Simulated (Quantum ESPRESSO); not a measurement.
# AlN (F-43m): functionals and potentials for phonons

How much do the vibrations of AlN (F-43m) move from one level of theory to another?

Method: DFT LDA, scalar-relativistic, plane waves, PseudoDojo norm-conserving pseudopotentials, in Quantum ESPRESSO 7.5.

This is a report of a sequence of runs, with most program output left out.

## 1. The structure

The structure is cubic, space group F-43m (No. 216). The conventional cell has a = 4.368 Å, b = 4.368 Å, c = 4.368 Å, α = 90.00°, β = 90.00°, γ = 90.00°. Al has 4 N at 1.89 Å nearest. Nearest to N lie 4 Al at 1.89 Å. Farther neighbours and most contacts between anions are not listed.

Structure file:

```cif
data_structure
_symmetry_space_group_name_H-M 'P 1'
_symmetry_Int_Tables_number 1
_cell_length_a 3.0886
_cell_length_b 3.0886
_cell_length_c 3.0886
_cell_angle_alpha 60.000
_cell_angle_beta 60.000
_cell_angle_gamma 60.000
_cell_volume 20.83
loop_
_atom_site_label
_atom_site_type_symbol
_atom_site_fract_x
_atom_site_fract_y
_atom_site_fract_z
_atom_site_occupancy
Al1 Al 0.00000 0.00000 0.00000 1
N2 N 0.75000 0.75000 0.75000 1
```

## 2. A probe with smearing

Before anything dear is run, a loose run with smearing shows whether this is a metal and how far the cell is from rest.

probe.in

```
 &control
    calculation='scf',
    prefix='x',
    outdir='./tmp',
    pseudo_dir='./pseudo',
    tprnfor=.true.,
    tstress=.true.,
    verbosity='high',
 /
 &system
    ibrav=0,
    nat=2,
    ntyp=2,
    ecutwfc=84.0,
    occupations='smearing',
    smearing='gaussian',
    degauss=0.01,
 /
 &electrons
    conv_thr=1.0d-07,
    mixing_beta=0.7,
    electron_maxstep=100,
 /
ATOMIC_SPECIES
 Al     26.9815  Al.upf
 N      14.0070  N.upf
CELL_PARAMETERS angstrom
     0.000000000    2.183993560    2.183993560
     2.183993560    0.000000000    2.183993560
     2.183993560    2.183993560    0.000000000
ATOMIC_POSITIONS crystal
 Al     0.000000000   0.000000000   0.000000000
 N      0.750000000   0.750000000   0.750000000
K_POINTS automatic
 8 8 8 0 0 0
```

Run with:

```bash
$ OMP_NUM_THREADS=1 mpirun -n 4 pw.x -nk 4 -in probe.in > probe.out
```

Elapsed: 4.4 s, on 4 MPI ranks of Intel Xeon at 2.70GHz, shared host; 16 s of CPU time.

Numbers from this step:

| Property | Result |
| --- | --- |
| volume per atom | 10.42 Å³ |
| pressure | -4.831 GPa |
| gap on the k-mesh | 3.258 eV |

A gap of 3.3 eV opens on this mesh, so the crystal is taken as an insulator; the start stands at -4.8 GPa.

## 3. Relaxing the cell and atoms

The relaxation runs at a cutoff a fifth above that of the response, since stress converges more slowly with the basis than frequencies do. Forces and stress are brought to rest with tight thresholds.

relax.in

```
 &control
    calculation='vc-relax',
    prefix='x',
    outdir='./tmp',
    pseudo_dir='./pseudo',
    tprnfor=.true.,
    tstress=.true.,
    forc_conv_thr=2.0d-05,
    etot_conv_thr=1.0d-07,
    nstep=40,
 /
 &system
    ibrav=0,
    nat=2,
    ntyp=2,
    ecutwfc=101,
    occupations='fixed',
    nbnd=6,
 /
 &electrons
    conv_thr=1.0d-11,
    mixing_beta=0.7,
    electron_maxstep=100,
 /
 &ions
 /
 &cell
    press_conv_thr=0.2,
 /
ATOMIC_SPECIES
 Al     26.9815  Al.upf
 N      14.0070  N.upf
CELL_PARAMETERS angstrom
     0.000000000    2.183993560    2.183993560
     2.183993560    0.000000000    2.183993560
     2.183993560    2.183993560    0.000000000
ATOMIC_POSITIONS crystal
 Al     0.000000000   0.000000000   0.000000000
 N      0.750000000   0.750000000   0.750000000
K_POINTS automatic
 8 8 8 0 0 0
```

Run with:

```bash
$ OMP_NUM_THREADS=1 mpirun -n 4 pw.x -nk 4 -in relax.in > relax.out
```

The job ended after 25 s (4 MPI ranks; 98 s of CPU time).

The steps of the relaxation:

| step | energy less that of the first step (eV) | largest force (eV/Å) | pressure (GPa) | volume (Å³) |
| --- | --- | --- | --- | --- |
| 1 | 0.0000 | 0.0000 | -4.83 | 20.83 |
| 2 | -0.0076 | 0.0000 | 0.13 | 20.33 |
| 3 | -0.0076 | 0.0000 | -0.01 | 20.34 |
| 4 | -0.0076 | 0.0000 | 0.00 | 20.34 |
| 5 | -0.0076 | 0.0000 | 0.00 | 20.34 |

| conventional cell, symmetrised | before | after | change |
| --- | --- | --- | --- |
| a (Å) | 4.368 | 4.333 | -0.8 % |
| b (Å) | 4.368 | 4.333 | -0.8 % |
| c (Å) | 4.368 | 4.333 | -0.8 % |
| volume (Å³/atom) | 10.42 | 10.17 | -2.4 % |

The relaxed structure:

```cif
data_structure
_symmetry_space_group_name_H-M 'P 1'
_symmetry_Int_Tables_number 1
_cell_length_a 3.0639
_cell_length_b 3.0639
_cell_length_c 3.0639
_cell_angle_alpha 60.000
_cell_angle_beta 60.000
_cell_angle_gamma 60.000
_cell_volume 20.34
loop_
_atom_site_label
_atom_site_type_symbol
_atom_site_fract_x
_atom_site_fract_y
_atom_site_fract_z
_atom_site_occupancy
Al1 Al 0.00000 0.00000 0.00000 1
N2 N 0.75000 0.75000 0.75000 1
```

The last row of the table of steps is pw.x's closing run on a basis chosen anew for the final cell, so its energy can jump.

Read from the output:

```
volume per atom   : 10.17 Å³
pressure          : 0.002 GPa
gap on the k-mesh : 3.271 eV
```

The volume changes by -2.4 % from the cell with which this run began.

## 4. Ground state

The response is built on this ground state, so it is converged far tighter than an energy would need. With a gap, occupations are fixed, which also allows the response to an electric field.

scf.in

```
 &control
    calculation='scf',
    prefix='x',
    outdir='./tmp',
    pseudo_dir='./pseudo',
    tprnfor=.true.,
    tstress=.true.,
 /
 &system
    ibrav=0,
    nat=2,
    ntyp=2,
    ecutwfc=84.0,
    occupations='fixed',
    nbnd=6,
 /
 &electrons
    conv_thr=1.0d-12,
    mixing_beta=0.7,
    electron_maxstep=100,
 /
ATOMIC_SPECIES
 Al     26.9815  Al.upf
 N      14.0070  N.upf
CELL_PARAMETERS angstrom
     0.000000000    2.166501354    2.166501354
     2.166501354    0.000000000    2.166501354
     2.166501354    2.166501354    0.000000000
ATOMIC_POSITIONS crystal
 Al     0.000000000   0.000000000   0.000000000
 N      0.750000000   0.750000000   0.750000000
K_POINTS automatic
 8 8 8 0 0 0
```

Run with:

```bash
$ OMP_NUM_THREADS=1 mpirun -n 4 pw.x -nk 4 -in scf.in > scf.out
```

Run time: 5.5 s. Hardware: 4 MPI ranks.

Read from the output:

| Quantity | Value |
| --- | --- |
| pressure | 0.01200 GPa |
| gap on the k-mesh | 3.270 eV |

The cell stands at 0.012 GPa, close enough for phonons.

## 5. Linear response at Γ

At q = 0 one unit cell holds all displacements; symmetry groups them into irreducible representations that are solved one by one. The response to a field gives ε∞ and the Born charges, which polar modes need.

ph.in

```
phonons
 &inputph
    prefix='x',
    outdir='./tmp',
    fildyn='g.dyn',
    tr2_ph=1.0d-18,
    epsil=.true.,
 /
0.000000000000 0.000000000000 0.000000000000
```

Run with:

```bash
$ OMP_NUM_THREADS=1 mpirun -n 4 ph.x -nk 4 -in ph.in > ph.out
```

Run time: 45 s. Hardware: 4 MPI ranks.

This step gave:

```yaml
miss_of_the_charge_sum_rule: 0.003080 e
largest_acoustic_frequency_at_the_zone_centre_before_the_sum_rule: -1.07 cm⁻¹
highest_optical_zone_centre_mode_no_lo_to_term: 669.5 cm⁻¹
lowest_optical_zone_centre_mode: 669.5 cm⁻¹
mean_high_frequency_dielectric_constant: 4.5
largest_born_charge_in_size_third_of_the_trace: 2.531 e
```

Born charge (rows field, columns displacement), before the sum rule (e), principal values of the symmetric part by kind of site:

| atom | atoms with these values | low | middle | high | mean |
| --- | --- | --- | --- | --- | --- |
| Al1 | 1 | 2.53 | 2.53 | 2.53 | 2.53 |
| N2 | 1 | -2.53 | -2.53 | -2.53 | -2.53 |

In full for N2:

```
-2.53  0.00  0.00
 0.00 -2.53  0.00
 0.00  0.00 -2.53
```

High-frequency dielectric tensor:

```
4.50 0.00 0.00
0.00 4.50 0.00
0.00 0.00 4.50
```

The acoustic modes at Γ come out as far as 1.1 cm⁻¹ from zero, where they should vanish, a small numerical error; the Born charges miss their sum rule by 0.0031 e, which is good.

## 6. Modes with the sum rule

A rigid shift of the crystal must cost nothing, but grids and finite bases break this; the acoustic sum rule is imposed before the matrix is diagonalised again. With Born charges the intensities follow, and the static dielectric tensor.

dynmat.in

```
 &input
    fildyn='g.dyn',
    asr='simple',
    fileig='dynmat.eig',
    lperm=.true.,
 /
```

Run with:

```bash
$ dynmat.x -in dynmat.in > dynmat.out
```

Run time: 0.71 s. Hardware: 1 thread.

This step gave:

```
mean static dielectric constant : 8.247
```

Unit eigenvectors of the mass-weighted matrix after the sum rule; no LO-TO term. Modes at Γ, with each element's share of the kinetic energy:

| mode | frequency (cm⁻¹) | symmetry | Al % | N % |
| --- | --- | --- | --- | --- |
| 1 | 0.0 | acoustic | 66 | 34 |
| 2 | 0.0 | acoustic | 66 | 34 |
| 3 | 0.0 | acoustic | 66 | 34 |
| 4 | 669.5 | T2 | 34 | 66 |
| 5 | 669.5 | T2 | 34 | 66 |
| 6 | 669.5 | T2 | 34 | 66 |

Displacements in mode 4 (669.5 cm⁻¹), the largest set to 1:
```
Al1  0.00 -0.52  0.00
N2   0.00  1.00  0.00
```

Degenerate modes summed, no LO-TO term. Infrared lines, with heights relative to the strongest:

| position (cm⁻¹) | lines merged | label | IR intensity, relative |
| --- | --- | --- | --- |
| 670 | 3 | T2 | 100 |

Static dielectric tensor (ions relaxed, fixed cell):

```
8.25 0.00 0.00
0.00 8.25 0.00
0.00 0.00 8.25
```

The rule moves no optical mode by more than 0.1 cm⁻¹.

## 7. Modes along a direction of q (1 0 0)

A longitudinal polar mode sets up a macroscopic field that stiffens it; the term hangs on the direction from which q goes to zero.

dynmat.in

```
 &input
    fildyn='g.dyn',
    asr='simple',
    fileig='dynmat.eig',
    q(1)=1.0,
    q(2)=0.0,
    q(3)=0.0,
 /
```

Run with:

```bash
$ dynmat.x -in dynmat.in > dynmat.out
```

Run time: 0.71 s. Hardware: 1 thread.

Numbers from this step:

```yaml
highest_mode_moved_by_the_lo_to_term: 906.3 cm⁻¹
```

Zone-centre frequencies as printed; negative means imaginary. Modes:

| mode | frequency (cm⁻¹) |
| --- | --- |
| 1 | 0 |
| 2 | 0 |
| 3 | 0 |
| 4 | 669.5 |
| 5 | 669.5 |
| 6 | 906.3 |

The field moves one mode, from 670 to 906 cm⁻¹; the others stay.

## 8. Relaxing the cell and atoms, PBE, PseudoDojo NC

Each level has its own equilibrium cell, and frequencies belong to that cell.

The potential files change with the level, under the same file names as before.

This step: DFT PBE, scalar-relativistic, plane waves, PseudoDojo norm-conserving pseudopotentials (Quantum ESPRESSO 7.5).

Edit relax.in of step 3 so:

```diff
@@ -33,5 +33,5 @@
 CELL_PARAMETERS angstrom
-     0.000000000    2.183993560    2.183993560
-     2.183993560    0.000000000    2.183993560
-     2.183993560    2.183993560    0.000000000
+     0.000000000    2.166501354    2.166501354
+     2.166501354    0.000000000    2.166501354
+     2.166501354    2.166501354    0.000000000
 ATOMIC_POSITIONS crystal
```

Run with:

```bash
$ OMP_NUM_THREADS=1 mpirun -n 4 pw.x -nk 4 -in relax.in > relax.out
```

Wall time 20 s (4 MPI ranks).

Relaxation path:

| step | energy less that of the first step (eV) | largest force (eV/Å) | pressure (GPa) | volume (Å³) |
| --- | --- | --- | --- | --- |
| 1 | 0.0000 | 0.0000 | 9.78 | 20.34 |
| 2 | -0.0282 | 0.0000 | -0.60 | 21.37 |
| 3 | -0.0283 | 0.0000 | -0.04 | 21.31 |
| 4 | -0.0283 | 0.0000 | 0.00 | 21.30 |
| 5 | -0.0284 | 0.0000 | 0.00 | 21.30 |

| conventional cell, symmetrised | before | after | change |
| --- | --- | --- | --- |
| a (Å) | 4.333 | 4.400 | +1.6 % |
| b (Å) | 4.333 | 4.400 | +1.6 % |
| c (Å) | 4.333 | 4.400 | +1.6 % |
| volume (Å³/atom) | 10.17 | 10.65 | +4.7 % |

Final coordinates:

```
CELL_PARAMETERS angstrom
0.00000 2.20019 2.20019
2.20019 0.00000 2.20019
2.20019 2.20019 0.00000
ATOMIC_POSITIONS crystal
Al 0.00000 0.00000 0.00000
N 0.75000 0.75000 0.75000
```

This step gave:

```yaml
volume_per_atom: 10.65 Å³
pressure: -0.004 GPa
gap_on_the_k_mesh: 3.312 eV
```

The volume changes by +4.7 % from the cell with which this run began.

## 9. Ground state, PBE, PseudoDojo NC

Edit scf.in of step 4 so:

```diff
@@ -25,5 +25,5 @@
 CELL_PARAMETERS angstrom
-     0.000000000    2.166501354    2.166501354
-     2.166501354    0.000000000    2.166501354
-     2.166501354    2.166501354    0.000000000
+     0.000000000    2.200188267    2.200188267
+     2.200188267    0.000000000    2.200188267
+     2.200188267    2.200188267    0.000000000
 ATOMIC_POSITIONS crystal
```

Run with:

```bash
$ OMP_NUM_THREADS=1 mpirun -n 4 pw.x -nk 4 -in scf.in > scf.out
```

Wall time 6.2 s (4 MPI ranks); 23 s of CPU time.

This step gave:

| Quantity | Value |
| --- | --- |
| pressure | 0.01400 GPa |

## 10. Linear response at Γ, PBE, PseudoDojo NC

It starts from a fresh copy of the ground state of step 9.

ph.in is that of step 5.

Run with:

```bash
$ OMP_NUM_THREADS=1 mpirun -n 4 ph.x -nk 4 -in ph.in > ph.out
```

Wall time 41 s (4 MPI ranks).

This step gave:

| Quantity | Value |
| --- | --- |
| miss of the charge sum rule | 0.003140 e |
| largest acoustic frequency at the zone centre before the sum rule | -1.76 cm⁻¹ |
| highest optical zone-centre mode (no LO-TO term) | 642.5 cm⁻¹ |
| lowest optical zone-centre mode | 642.5 cm⁻¹ |
| mean high-frequency dielectric constant | 4.596 |
| largest Born charge in size (third of the trace) | 2.529 e |

Born charge (rows field, columns displacement), before the sum rule (e), principal values of the symmetric part by kind of site:

| atom | atoms with these values | low | middle | high | mean |
| --- | --- | --- | --- | --- | --- |
| Al1 | 1 | 2.53 | 2.53 | 2.53 | 2.53 |
| N2 | 1 | -2.53 | -2.53 | -2.53 | -2.53 |

In full for N2:

```
-2.53  0.00  0.00
 0.00 -2.53  0.00
 0.00  0.00 -2.53
```

The acoustic modes at Γ come out as far as 1.8 cm⁻¹ from zero, where they should vanish, a small numerical error; the Born charges miss their sum rule by 0.0031 e, which is good.

## 11. Zone-centre analysis, PBE, PseudoDojo NC

dynmat.in

```
 &input
    fildyn='g.dyn',
    asr='simple',
    fileig='dynmat.eig',
    lperm=.true.,
 /
```

Run with:

```bash
$ dynmat.x -in dynmat.in > dynmat.out
```

Wall time 0.72 s (1 thread).

Read from the output:

* highest optical zone-centre mode (no LO-TO term): 642.6 cm⁻¹
* lowest optical zone-centre mode: 642.6 cm⁻¹
* mean static dielectric constant: 8.472

Unit eigenvectors of the mass-weighted matrix after the sum rule; no LO-TO term. Modes at Γ, with each element's share of the kinetic energy:

| mode | frequency (cm⁻¹) | symmetry | Al % | N % |
| --- | --- | --- | --- | --- |
| 1 | 0.0 | acoustic | 66 | 34 |
| 2 | 0.0 | acoustic | 66 | 34 |
| 3 | 0.0 | acoustic | 66 | 34 |
| 4 | 642.6 | T2 | 34 | 66 |
| 5 | 642.6 | T2 | 34 | 66 |
| 6 | 642.6 | T2 | 34 | 66 |

With PBE and PseudoDojo NC the highest optical mode lies at 643 cm⁻¹, -4.0 % from the first level, in a cell 4.7 % larger.

## 12. Check by a frozen phonon, PBE, PseudoDojo NC

The atoms are moved along one mode, by 0.015 Å at most in any Cartesian component, and the restoring forces give its frequency without the response code: a check of the response kernel of this functional.

frozen.in

```
 &control
    calculation='scf',
    prefix='x',
    outdir='./tmp',
    pseudo_dir='./pseudo',
    tprnfor=.true.,
 /
 &system
    ibrav=0,
    nat=2,
    ntyp=2,
    ecutwfc=84.0,
    occupations='fixed',
    nbnd=6,
 /
 &electrons
    conv_thr=1.0d-11,
    mixing_beta=0.7,
    electron_maxstep=100,
 /
ATOMIC_SPECIES
 Al     26.9815  Al.upf
 N      14.0070  N.upf
CELL_PARAMETERS angstrom
     0.000000000    2.200188267    2.200188267
     2.200188267    0.000000000    2.200188267
     2.200188267    2.200188267    0.000000000
ATOMIC_POSITIONS crystal
 Al     0.001769776  -0.001769776  -0.001769776
 N      0.746591201   0.753408799   0.753408799
K_POINTS automatic
 8 8 8 0 0 0
```

Run with:

```bash
$ OMP_NUM_THREADS=1 mpirun -n 4 pw.x -nk 4 -in frozen.in > frozen.out
```

Elapsed: 14 s, on 4 MPI ranks; 54 s of CPU time.

Numbers from this step:

- gap on the k-mesh: 3.253 eV
- frequency from the forces: 642.4 cm⁻¹
- frequency from linear response: 642.6 cm⁻¹

The forces give 642.4 cm⁻¹ against 642.6 cm⁻¹ from linear response after the sum rule.

## 13. The LO-TO splitting (0 0 1)

dynmat.in

```
 &input
    fildyn='g.dyn',
    asr='simple',
    fileig='dynmat.eig',
    q(1)=0.0,
    q(2)=0.0,
    q(3)=1.0,
 /
```

Run with:

```bash
$ dynmat.x -in dynmat.in > dynmat.out
```

Run time: 0.74 s. Hardware: 1 thread.

Read from the output:

- highest mode moved by the LO-TO term: 872.4 cm⁻¹

Zone-centre frequencies as printed; negative means imaginary. Modes:

| mode | frequency (cm⁻¹) |
| --- | --- |
| 1 | 0 |
| 2 | 0 |
| 3 | 0 |
| 4 | 642.6 |
| 5 | 642.6 |
| 6 | 872.4 |

The field moves one mode, from 643 to 872 cm⁻¹; the others stay.

## 14. Relaxing the cell and atoms, PBEsol, PseudoDojo NC

The potential files change with the level, under the same file names as before.

This step: DFT PBEsol, scalar-relativistic, plane waves, PseudoDojo norm-conserving pseudopotentials (Quantum ESPRESSO 7.5).

relax.in is that of step 8.

Run with:

```bash
$ OMP_NUM_THREADS=1 mpirun -n 4 pw.x -nk 4 -in relax.in > relax.out
```

The job ended after 29 s (4 MPI ranks; 1.9 min of CPU time).

Relaxation path:

| step | energy less that of the first step (eV) | largest force (eV/Å) | pressure (GPa) | volume (Å³) |
| --- | --- | --- | --- | --- |
| 1 | 0.0000 | 0.0000 | 6.39 | 20.34 |
| 2 | -0.0120 | 0.0000 | -0.48 | 21.01 |
| 3 | -0.0121 | 0.0000 | -0.02 | 20.96 |
| 4 | -0.0121 | 0.0000 | 0.00 | 20.96 |
| 5 | -0.0121 | 0.0000 | 0.00 | 20.96 |

| conventional cell, symmetrised | before | after | change |
| --- | --- | --- | --- |
| a (Å) | 4.333 | 4.377 | +1.0 % |
| b (Å) | 4.333 | 4.377 | +1.0 % |
| c (Å) | 4.333 | 4.377 | +1.0 % |
| volume (Å³/atom) | 10.17 | 10.48 | +3.0 % |

Final coordinates:

```cif
data_structure
_symmetry_space_group_name_H-M 'P 1'
_symmetry_Int_Tables_number 1
_cell_length_a 3.0947
_cell_length_b 3.0947
_cell_length_c 3.0947
_cell_angle_alpha 60.000
_cell_angle_beta 60.000
_cell_angle_gamma 60.000
_cell_volume 20.96
loop_
_atom_site_label
_atom_site_type_symbol
_atom_site_fract_x
_atom_site_fract_y
_atom_site_fract_z
_atom_site_occupancy
Al1 Al 0.00000 0.00000 0.00000 1
N2 N 0.75000 0.75000 0.75000 1
```

Numbers from this step:

```yaml
volume_per_atom: 10.48 Å³
pressure: -0.002 GPa
gap_on_the_k_mesh: 3.185 eV
```

The volume changes by +3.0 % from the cell with which this run began.

(Continued in part 2 of 2.)

[Host names and launcher messages were left out of these logs when they were recorded.]

[Logs are printed without paths, hosts, clocks, repeated set-up lines and the standing remarks that a program may print on its own settings, such as how far it seeks lower states.]

[Hosts, paths, dates, database ids (printed as entryN), source tags and the programs' standing remarks are cut or masked in the printed files.]
